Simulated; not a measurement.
## H_O in ZnO (P6_3mc), charge +2

One charge state (+2) of a hydrogen on a lattice site in ZnO (P6_3mc), run in a cell of 72 host atoms with 1 O taken out and 1 H put in.

Calculated with an electronic-structure code; plane-wave PAW DFT, r2SCAN; relaxation and single points of a defect supercell at fixed charge in a uniform background.

## (1) The structure

The cell holds 72 atoms: 36 Zn, 35 O and 1 H. Its edges and angles: a = 9.705 Å, b = 9.705 Å, c = 10.424 Å, α = 90.0°, β = 90.0°, γ = 120.0°. It derives from ZnO (space group P6_3mc). Nearest the centre at fractional (0.556, 0.444, 0.440): H35 at 0.00 Å, Zn30 at 1.97 Å, Zn62 at 1.97 Å, Zn38 at 1.97 Å, Zn33 at 1.98 Å, O32 at 3.21 Å, O28 at 3.21 Å, O64 at 3.21 Å. The cell carries charge +2.

The host's dielectric constants go in as inputs: (5.30, 5.30, 5.34) for the electrons alone, (10.07, 10.07, 10.93) with the ions, from a response run on this crystal (DFPT, PBEsol) at that run's own cell.

The cell's shortest repeat is 9.7 Å.

Spin is on, and the cell's moment is fixed at 1 μB.

## (2) Relaxation, r2SCAN

Each atom starts 0.05 Å or so off its site in a random direction: a symmetric start keeps its symmetry, and would miss off-centre moves and Jahn–Teller distortions. Forces are taken at one point at (¼, ¼, ¼). The cell holds 2 electrons fewer than the neutral one, with a uniform background that keeps it neutral on the whole. The electron count is odd, so at least one spin is unpaired; this run locks the moment at 1 μB.

qp2_M1.relax/input.yaml reads:

```yaml
crystal:
  lattice:
    - [9.70468648, 0.0, 0.0]
    - [-4.85234324, 8.40450503, 0.0]
    - [0.0, 0.0, 10.424417]
  atoms:
    - { symbol: Zn, position: [0.22222222, 0.11111111, 0.25020876] }
    - { symbol: Zn, position: [0.11111111, 0.22222222, 0.00020876] }
    - { symbol: O, position: [0.22222222, 0.11111111, 0.43994624] }
    - { symbol: O, position: [0.11111111, 0.22222222, 0.18994624] }
    - { symbol: Zn, position: [0.22222222, 0.11111111, 0.75020876] }
    - { symbol: Zn, position: [0.11111111, 0.22222222, 0.50020876] }
    - { symbol: O, position: [0.22222222, 0.11111111, 0.93994624] }
    - { symbol: O, position: [0.11111111, 0.22222222, 0.68994624] }
    - { symbol: Zn, position: [0.22222222, 0.44444444, 0.25020876] }
    - { symbol: Zn, position: [0.11111111, 0.55555556, 0.00020876] }
    - { symbol: O, position: [0.22222222, 0.44444444, 0.43994624] }
    - { symbol: O, position: [0.11111111, 0.55555556, 0.18994624] }
    - { symbol: Zn, position: [0.22222222, 0.44444444, 0.75020876] }
    - { symbol: Zn, position: [0.11111111, 0.55555556, 0.50020876] }
    - { symbol: O, position: [0.22222222, 0.44444444, 0.93994624] }
    - { symbol: O, position: [0.11111111, 0.55555556, 0.68994624] }
    - { symbol: Zn, position: [0.22222222, 0.77777778, 0.25020876] }
    - { symbol: Zn, position: [0.11111111, 0.88888889, 0.00020876] }
    - { symbol: O, position: [0.22222222, 0.77777778, 0.43994624] }
    - { symbol: O, position: [0.11111111, 0.88888889, 0.18994624] }
    - { symbol: Zn, position: [0.22222222, 0.77777778, 0.75020876] }
    - { symbol: Zn, position: [0.11111111, 0.88888889, 0.50020876] }
    - { symbol: O, position: [0.22222222, 0.77777778, 0.93994624] }
    - { symbol: O, position: [0.11111111, 0.88888889, 0.68994624] }
    - { symbol: Zn, position: [0.55555556, 0.11111111, 0.25020876] }
    - { symbol: Zn, position: [0.44444444, 0.22222222, 0.00020876] }
    - { symbol: O, position: [0.55555556, 0.11111111, 0.43994624] }
    - { symbol: O, position: [0.44444444, 0.22222222, 0.18994624] }
    - { symbol: Zn, position: [0.55555556, 0.11111111, 0.75020876] }
    - { symbol: Zn, position: [0.44444444, 0.22222222, 0.50020876] }
    - { symbol: O, position: [0.55555556, 0.11111111, 0.93994624] }
    - { symbol: O, position: [0.44444444, 0.22222222, 0.68994624] }
    - { symbol: Zn, position: [0.55555556, 0.44444444, 0.25020876] }
    - { symbol: Zn, position: [0.44444444, 0.55555556, 0.00020876] }
    - { symbol: H, position: [0.55555556, 0.44444444, 0.43994624] }
    - { symbol: O, position: [0.44444444, 0.55555556, 0.18994624] }
    - { symbol: Zn, position: [0.55555556, 0.44444444, 0.75020876] }
    - { symbol: Zn, position: [0.44444444, 0.55555556, 0.50020876] }
    - { symbol: O, position: [0.55555556, 0.44444444, 0.93994624] }
    - { symbol: O, position: [0.44444444, 0.55555556, 0.68994624] }
    - { symbol: Zn, position: [0.55555556, 0.77777778, 0.25020876] }
    - { symbol: Zn, position: [0.44444444, 0.88888889, 0.00020876] }
    - { symbol: O, position: [0.55555556, 0.77777778, 0.43994624] }
    - { symbol: O, position: [0.44444444, 0.88888889, 0.18994624] }
    - { symbol: Zn, position: [0.55555556, 0.77777778, 0.75020876] }
    - { symbol: Zn, position: [0.44444444, 0.88888889, 0.50020876] }
    - { symbol: O, position: [0.55555556, 0.77777778, 0.93994624] }
    - { symbol: O, position: [0.44444444, 0.88888889, 0.68994624] }
    - { symbol: Zn, position: [0.88888889, 0.11111111, 0.25020876] }
    - { symbol: Zn, position: [0.77777778, 0.22222222, 0.00020876] }
    - { symbol: O, position: [0.88888889, 0.11111111, 0.43994624] }
    - { symbol: O, position: [0.77777778, 0.22222222, 0.18994624] }
    - { symbol: Zn, position: [0.88888889, 0.11111111, 0.75020876] }
    - { symbol: Zn, position: [0.77777778, 0.22222222, 0.50020876] }
    - { symbol: O, position: [0.88888889, 0.11111111, 0.93994624] }
    - { symbol: O, position: [0.77777778, 0.22222222, 0.68994624] }
    - { symbol: Zn, position: [0.88888889, 0.44444444, 0.25020876] }
    - { symbol: Zn, position: [0.77777778, 0.55555556, 0.00020876] }
    - { symbol: O, position: [0.88888889, 0.44444444, 0.43994624] }
    - { symbol: O, position: [0.77777778, 0.55555556, 0.18994624] }
    - { symbol: Zn, position: [0.88888889, 0.44444444, 0.75020876] }
    - { symbol: Zn, position: [0.77777778, 0.55555556, 0.50020876] }
    - { symbol: O, position: [0.88888889, 0.44444444, 0.93994624] }
    - { symbol: O, position: [0.77777778, 0.55555556, 0.68994624] }
    - { symbol: Zn, position: [0.88888889, 0.77777778, 0.25020876] }
    - { symbol: Zn, position: [0.77777778, 0.88888889, 0.00020876] }
    - { symbol: O, position: [0.88888889, 0.77777778, 0.43994624] }
    - { symbol: O, position: [0.77777778, 0.88888889, 0.18994624] }
    - { symbol: Zn, position: [0.88888889, 0.77777778, 0.75020876] }
    - { symbol: Zn, position: [0.77777778, 0.88888889, 0.50020876] }
    - { symbol: O, position: [0.88888889, 0.77777778, 0.93994624] }
    - { symbol: O, position: [0.77777778, 0.88888889, 0.68994624] }
  host:
    repeats: [3, 3, 2]
    atoms:
      - { symbol: Zn, position: [0.66666667, 0.33333333, 0.50041752] }
      - { symbol: Zn, position: [0.33333333, 0.66666667, 0.00041752] }
      - { symbol: O, position: [0.66666667, 0.33333333, 0.87989248] }
      - { symbol: O, position: [0.33333333, 0.66666667, 0.37989248] }
total_charge: 2
basis:
  ecutwfc: 500
  xc_grid: 2
hamiltonian:
  xc: r2scan
  pseudopotentials: { kind: paw, paw: { folder: soft_1 } }
kpoints:
  mp_grid: { grid: [1, 1, 1], shift: [0.25, 0.25, 0.25] }
magnetization:
  spin_polarized: true
  initial_magnetization: 1
  spin_locking: { lock_magnetization: hard }
scf:
  occupations: { method: fixed }
  max_iter: 60
output:
  forces: true
  charged_corrections:
    epsilon: [5.3, 5.3, 5.34]
    static_epsilon: [10.07, 10.07, 10.93]
    defect_position: [0.555556, 0.444444, 0.439946]
relax:
  f_tol: 0.02
  max_steps: 80
  random_displacement: { amplitude: 0.05, seed: 541 }
checkpoint:
  write: "../qp2_M1.relax.run"
  compress: false
  write_wavefunctions: true
  write_every: 100000
```

Launch:

```
> dft run input.yaml --threads 4 --pin off --max-ram 15073MiB --backend cpu --events-out ev --progress --plain --runs-dir out
```

Numbers of over 12 decimals in the logs are rounded to 6 here.

What it wrote:

```text
[... repeated set-up lines and file paths are left out, and long positions are rounded to six places ...]
Warning: This run holds its total moment fixed (magnetization.spin_locking.lock_magnetization: hard) and mixes its density by anderson or broyden (scf.mixing.algorithm, typed or taken by auto). [...]
Engine: dft, aarch64-unknown-linux-gnu
Pseudopotentials: kind: paw
Pseudopotential: Zn, paw, valence charge 12, recommended cutoff 500 eV (meta_gga), soft_1/Zn.paw
Pseudopotential: O, paw, valence charge 6, recommended cutoff 500 eV (meta_gga), soft_1/O.paw
Pseudopotential: H, paw, valence charge 1, recommended cutoff 500 eV (meta_gga), soft_1/H.paw
Functional definition: r2SCAN
  parameter k0 = 0.174
  parameter k1 = 0.065
  parameter a1 = 4.9479
  exchange = r2scan_x(k0 = k0, k1 = k1, a1 = a1)
  correlation = r2scan_c
Crystal: 72 atoms, lattice volume = 850.248 Å³
Basis set: ecut = 500 eV, 21561 PW (Γ), exchange–correlation on 144×144×160 points (8 copies of the dense FFT grid, shifted against one another)
Bands: 393, of which v1, the nominal top of the filled ones, is band 321 counted from 1 (320 counted from 0)
Symmetry: 1 space group operations
k-points: 1
Non-local potential: Zn, projectors of the file, l = 0: 2, l = 1: 2, l = 2: 3, l = 3: 1
Non-local potential: O, projectors of the file, l = 0: 2, l = 1: 2, l = 2: 1
Non-local potential: H, projectors of the file, l = 0: 2, l = 1: 1
PAW form: soft (Blöchl's): semilocal exchange-correlation on the pseudo side does not see the compensation charge
PAW frozen core: Zn, regenerated for the run's functional (the file was generated under x = pbe(κ = 0.804, μ = 0.219515), c = pbe(β = 0.066725))
PAW frozen core: O, regenerated for the run's functional (the file was generated under x = pbe(κ = 0.804, μ = 0.219515), c = pbe(β = 0.066725))
PAW one-centre angular grid: Zn, 590 points (default); XC on 160 Gauss nodes
PAW one-centre angular grid: O, 302 points (default); XC on 160 Gauss nodes
PAW one-centre angular grid: H, 302 points (default); XC on 160 Gauss nodes
Initial density: superposition of atomic densities (chi_scale 0.1, normalization cell, long waves kept (reshape's long-wave potential 0.42 eV rms))
Starting moments: Σ|m| = 1 μB on 72 of 72 sites
Initial wavefunctions: pseudopotential atomic-orbital guess
Functional: x = r2scan, c = r2scan; τ floored in thin density (d = 2e-4 eV/Å³)
SCF iter   1: F=—  HF=-139701.745216 eV  |F-HF|=—  |Δ(HF+E_count)|=         —  Δρ=6.92e-2 (↑6.74e-2 ↓6.92e-2)  dr2=8.42e1  dr2_τ=3.46e-1  dr2_m=6.40e-2  M=1.000 μB ∫|m|=1.069 μB  β_m=1.20  ethr=3.10e-3  ⟨swp⟩=5.0  Hψ=3188  notcnv=0  defer=138
preconditioner: auto → Resta (q_TF=auto, 2.603 Å⁻¹)  ε∞=5.7  [insulator: Δε(μ)=0.109 eV  Ē_g=14.839 eV  n_scr=242 (ndim 8)  ℏωp=32.2 eV  f_vac=0.000  ε∞_Penn≈5.7]
spin=Collinear: Resta preconditioning applied to the charge; magnetization (m = ρ↑ − ρ↓) channel mixes plain (no charge-response kernel on spin).
SCF iter   2: F=—  HF=-139681.599521 eV  |F-HF|=—  |Δ(HF+E_count)|=    2.01e1  Δρ=3.62e-2 (↑3.62e-2 ↓3.54e-2)  dr2=2.66e1  dr2_τ=9.26e-2  dr2_m=6.29e-3  M=1.000 μB ∫|m|=1.200 μB  β_m=1.20  ethr=3.10e-3  ⟨swp⟩=2.0  Hψ=1435  notcnv=0  defer=137  κ⁻¹=1.0e0(r=1)
SCF iter   3: F=—  HF=-139677.685678 eV  |F-HF|=—  |Δ(HF+E_count)|=    3.91e0  Δρ=9.13e-3 (↑9.01e-3 ↓9.13e-3)  dr2=2.97e0  dr2_τ=1.39e-2  dr2_m=2.09e-3  M=1.000 μB ∫|m|=1.245 μB  β_m=1.20  ethr=3.10e-3  ⟨swp⟩=2.0  Hψ=1433  notcnv=0  defer=137  κ⁻¹=1.3e-2(r=2)
SCF iter   4: F=—  HF=-139677.185499 eV  |F-HF|=—  |Δ(HF+E_count)|=   5.00e-1  Δρ=4.80e-3 (↑4.61e-3 ↓4.80e-3)  dr2=6.10e-1  dr2_τ=8.84e-3  dr2_m=4.03e-3  M=1.000 μB ∫|m|=1.222 μB  β_m=1.20  ethr=4.64e-4  ⟨swp⟩=2.0  Hψ=1433  notcnv=0  defer=140  κ⁻¹=8.5e-3(r=3)
SCF iter   5: F=—  HF=-139677.598517 eV  |F-HF|=—  |Δ(HF+E_count)|=   4.13e-1  Δρ=4.13e-3 (↑4.11e-3 ↓4.13e-3)  dr2=2.48e-1  dr2_τ=2.13e-3  dr2_m=3.67e-4  M=1.000 μB ∫|m|=1.240 μB  β_m=1.20  ethr=9.52e-5  ⟨swp⟩=2.5  Hψ=1230  notcnv=0  defer=141  κ⁻¹=1.3e-3(r=4)
SCF iter   6: F=—  HF=-139677.749394 eV  |F-HF|=—  |Δ(HF+E_count)|=   1.51e-1  Δρ=1.74e-3 (↑1.53e-3 ↓1.74e-3)  dr2=5.18e-2  dr2_τ=4.39e-4  dr2_m=5.75e-4  M=1.000 μB ∫|m|=1.244 μB  β_m=1.20  ethr=3.87e-5  ⟨swp⟩=2.5  Hψ=1230  notcnv=0  defer=141  κ⁻¹=4.2e-4(r=5)
SCF iter   7: F=—  HF=-139677.731309 eV  |F-HF|=—  |Δ(HF+E_count)|=   1.81e-2  Δρ=7.18e-4 (↑7.18e-4 ↓6.64e-4)  dr2=1.00e-2  dr2_τ=8.92e-5  dr2_m=8.28e-5  M=1.000 μB ∫|m|=1.242 μB  β_m=1.20  ethr=8.09e-6  ⟨swp⟩=2.0  Hψ=1229  notcnv=0  defer=141  κ⁻¹=1.8e-4(r=6)
SCF iter   8: F=—  HF=-139677.719234 eV  |F-HF|=—  |Δ(HF+E_count)|=   1.21e-2  Δρ=4.26e-4 (↑4.26e-4 ↓4.24e-4)  dr2=2.02e-3  dr2_τ=2.45e-5  dr2_m=7.53e-6  M=1.000 μB ∫|m|=1.242 μB  β_m=1.20  ethr=1.56e-6  ⟨swp⟩=2.0  Hψ=1228  notcnv=0  defer=141  κ⁻¹=1.3e-5(r=7)
SCF iter   9: F=—  HF=-139677.729271 eV  |F-HF|=—  |Δ(HF+E_count)|=   1.00e-2  Δρ=3.38e-4 (↑3.08e-4 ↓3.38e-4)  dr2=1.04e-3  dr2_τ=9.53e-6  dr2_m=1.74e-5  M=1.000 μB ∫|m|=1.242 μB  β_m=1.20  ethr=3.14e-7  ⟨swp⟩=2.0  Hψ=1367  notcnv=0  defer=141  κ⁻¹=7.9e-6(r=8)
[...]
relax step   6: F+E_penalty+E_count = -139679.09175596 eV  Δ(F+E_penalty+E_count) = -7.246e-4 eV  max|allowed force component| = 1.942e-2 eV/Å  Δτ_max = 0.0361 Å  (9 SCF iters, accepted)
NSCF: frozen V_eff on 1 k-points
the band table was solved once a step of the walk had ended and its energy, with any forces and stress, was formed, with the checks that follow a solve (3004 applications of the Hamiltonian). They found nothing against the state; [...]
iter 1 solved again at ethr=9.72e-12 eV; its pass at ethr=3.10e-3 eV (dr2=6.23e-8 eV) is discarded
SCF iter   1: F=—  HF=-139679.091756 eV  |F-HF|=—  |Δ(HF+E_count)|=         —  Δρ=1.48e-6 (↑1.43e-6 ↓1.48e-6)  dr2=6.22e-8  dr2_τ=3.93e-10  dr2_m=2.63e-10  M=1.000 μB ∫|m|=1.244 μB  β_m=1.20  ethr=9.72e-12  ⟨swp⟩=1.0  Hψ=2180  notcnv=0
SCF iter   2: F=-139679.091756 eV  HF=-139679.091756 eV  |F-HF|=1.57e-8  |Δ(HF+E_count)|=   1.58e-8  Δρ=1.10e-6 (↑1.10e-6 ↓1.08e-6)  dr2=3.85e-8  dr2_τ=1.87e-10  dr2_m=2.20e-11  M=1.000 μB ∫|m|=1.244 μB  ethr=9.71e-12  ⟨swp⟩=3.0  Hψ=1437  notcnv=0
SCF 7 converged in 2 iterations: F = -139679.091756 eV  dr2 = 3.85e-8
NSCF: frozen V_eff on 1 k-points
the band table was solved once a step of the walk had ended and its energy, with any forces and stress, was formed, with the checks that follow a solve (2226 applications of the Hamiltonian). They found nothing against the state; [...]
SCF converged after 2 iterations
Stability not checked: this state was not tested for a lower state beside it, because the mixer in use, unlike msr1, does not test its closes by its own steps (another_mixer; see scf.mixing.algorithm and scf.lower_state_search)
Magnetization: 1.0000 μB (321.0000 up, 320.0000 down)
Absolute magnetization: 1.2478 μB (∫|ρ↑−ρ↓|, with the PAW one-centre terms)
Spin contamination: 0.0009 ħ² per cell (⟨S²⟩ above its minimum at these occupations)
Per-site moments (μB) at R_I (Å): [(0.00997833, 0.809370), (0.013224, 0.811266), (0.016335, 0.799339), [... 69 left out ...]
Free energy (F): -139679.091756 eV
Harris-Foulkes:  -139679.091756 eV  (|F-HF|=1.57e-8)
Internal energy: -139679.091756 eV  (E = F + TS)
E sigma→0 (E₀):  -139679.091756 eV
Fermi energy:    6.542681 (↑ 6.542681, ↓ 6.535690) eV
--- Per-component energies (eV) ---
  E_band       = 788.486773
  E_kinetic    = 11147.014473
  E_local      = -80125.535301  (includes V_loc(G=0)·N_el)
  E_nonlocal   = 31731.468862
  E_hartree    = 30236.877063
  E_xc         = -4962.919236
  E_vxc        = -5367.860272  (∫ρ·V_xc dr)
  E_paw        = -74819.912933  (= ΣΔE_a)
  E_vpaw       = -17385.952067  (= ΣTr[D̂ρ^β])
  E_aug_tail   = 0.011489  (compensation charges beyond the density's cutoff)
  E_vtau       = 315.588448  (kinetic-family band-sum trace: ∫τ·v_τ [+ j·A + Jᵃ·Aᵃ] dr)
  E_ewald      = -52878.404026
  E_core_change = -7.692147  (= ΣΔE_core)
  E_smearing   = -0.000000  (= −TS)
  E_closure    = 0.000000  (closes the sum)
  E_deformation_potential = 28.098438  (in the stress; not in F)
  Σ components = -139679.091756   (vs F -139679.091756, Δ=0.00e0)
--- Forces (eV/Å), atoms counted from 1 ---
  atom   1  Zn     0.00603039    -0.00210048     0.00946499
  atom   2  Zn    -0.00595391     0.01092382     0.00051087
  [... 25 atoms left out ...]
  atom  28  O     -0.00101505    -0.00258168     0.01770214
  [... 1 atom left out ...]
  atom  30  Zn     0.01128942    -0.01942489     0.00533501
  [... 1 atom left out ...]
  atom  32  O      0.00095253    -0.00220701    -0.00469581
  atom  33  Zn    -0.00316376     0.00103943    -0.01812295
  [... 1 atom left out ...]
  atom  35  H      0.01352184    -0.01530396    -0.00550633
  [... 2 atoms left out ...]
  atom  38  Zn     0.01544732     0.00001800    -0.00920413
  [... 1 atom left out ...]
  atom  40  O     -0.00513830     0.00056127     0.01639032
  [... 19 atoms left out ...]
  atom  60  O      0.00163710    -0.00393484     0.01789976
  [... 1 atom left out ...]
  atom  62  Zn     0.01664847     0.00307371     0.00078199
  [... 1 atom left out ...]
  atom  64  O      0.00599534    -0.00477230     0.00062357
  [... 8 atoms left out ...]
  max |Σ_I F_I| component: 3.09e-2 eV/Å
--- Charged-cell corrections in eV (Makov–Payne, q = +2.000 e, ε = [10.070, 10.070, 10.930]) ---
  F (periodic)     = -139679.091756  (uncorrected; the corrections below are reported, never added to it)
  E_corr1          = +0.837245  (monopole, q²α_M/2ε̄L, of the cell on which ε is isotropic)
  F Makov-Payne    = -139678.254511  (F + E_corr1; no measured alignment; for a localised charge, not one spread in a band: unchecked)
  no potential alignment in this run, which stands beside a crystal: run the host's input off dft write-host-input, and read the two finished runs by dft place-levels (neither reads a slab, a wire or a sheet, whose cell leaves a vacuum)
--- Band table (eV) ---
  k-point 0 ↑: bands = ["-12.1922", "-12.0835", "-12.0556", "-12.0251", [... 385 left out ...] "17.4750", "17.6230", "17.7658", "17.7766"]
  k-point 0 ↓: bands = ["-12.1536", "-12.0439", "-12.0199", "-11.9853", [... 385 left out ...] "17.4814", "17.6268", "17.7675", "17.7782"]
--- Relaxed structure (6 steps of the walk, 6 accepted, 0 SCFs on fresh bases) ---
  F+E_penalty+E_count = -139679.09175596 eV   max|allowed force component| = 1.942e-2 eV/Å
  atoms:
    - { symbol: Zn, position: [0.220418, 0.110376, 0.249420] }
    - { symbol: Zn, position: [0.110963, 0.221965, -0.000733] }
    [... 25 atoms left out ...]
    - { symbol: O, position: [0.444975, 0.223444, 0.193114] }
    [... 1 atom left out ...]
    - { symbol: Zn, position: [0.441022, 0.215934, 0.502083] }
    [... 1 atom left out ...]
    - { symbol: O, position: [0.445906, 0.224788, 0.688402] }
    - { symbol: Zn, position: [0.555482, 0.444719, 0.242198] }
    [... 1 atom left out ...]
    - { symbol: H, position: [0.553377, 0.446124, 0.443008] }
    [... 2 atoms left out ...]
    - { symbol: Zn, position: [0.442543, 0.557040, 0.501258] }
    [... 1 atom left out ...]
    - { symbol: O, position: [0.445902, 0.554394, 0.688116] }
    [... 19 atoms left out ...]
    - { symbol: O, position: [0.776814, 0.555199, 0.193245] }
    [... 1 atom left out ...]
    - { symbol: Zn, position: [0.785861, 0.559708, 0.502808] }
    [... 1 atom left out ...]
    - { symbol: O, position: [0.775811, 0.554584, 0.688877] }
    [... 8 atoms left out ...]
```

Wall time 6.7 min (4 threads of Arm Neoverse V2, shared host); peak memory 5 GiB.

Step by step:

```csv
step,energy less that of the first step (eV),largest force component (eV/Å)
1,0.0000,1.1680
2,-0.8295,0.7304
3,-1.3493,0.0881
4,-1.3563,0.0299
5,-1.3581,0.0191
6,-1.3588,0.0194
```

The atoms that moved most (Å, from the sites as typed, ahead of the random displacement):

```csv
atom,dx,dy,dz,length
Zn33,-0.003,0.002,-0.084,0.084
Zn62,0.058,0.035,0.027,0.072
Zn30,-0.003,-0.053,0.019,0.056
H35,-0.030,0.014,0.032,0.046
Zn37,-0.002,0.002,0.045,0.045
O39,0.000,0.001,0.036,0.036
O60,-0.008,-0.003,0.034,0.035
O28,-0.002,0.010,0.033,0.034
```

The largest force component ends at 0.0194 eV/Å, within the tolerance of 0.02 eV/Å. The energy fell by 1.36 eV, counted from the randomly displaced start.

Neighbours of H35 at the end:

```csv
atom,distance (Å)
Zn38,1.960
Zn30,2.030
Zn62,2.051
Zn33,2.094
O40,3.133
O32,3.163
O64,3.172
O11,3.181
O43,3.183
O36,3.184
O28,3.208
O60,3.210
O3,3.213
O67,3.220
```

(Continued in part 2 of 2.)

[Logs are printed without paths, hosts, clocks, repeated set-up lines and the standing remarks that a program may print on its own settings, such as how far it seeks lower states.]

[Hosts, paths, dates, database ids (printed as entryN), source tags and the programs' standing remarks are cut or masked in the printed files.]

[A defect's name tells the site on which it was built; relaxed atoms can leave that site.]

[For some hosts the program warned that the k-mesh of the response run may be too coarse for force constants and the static dielectric constant; such warnings are not shown here.]
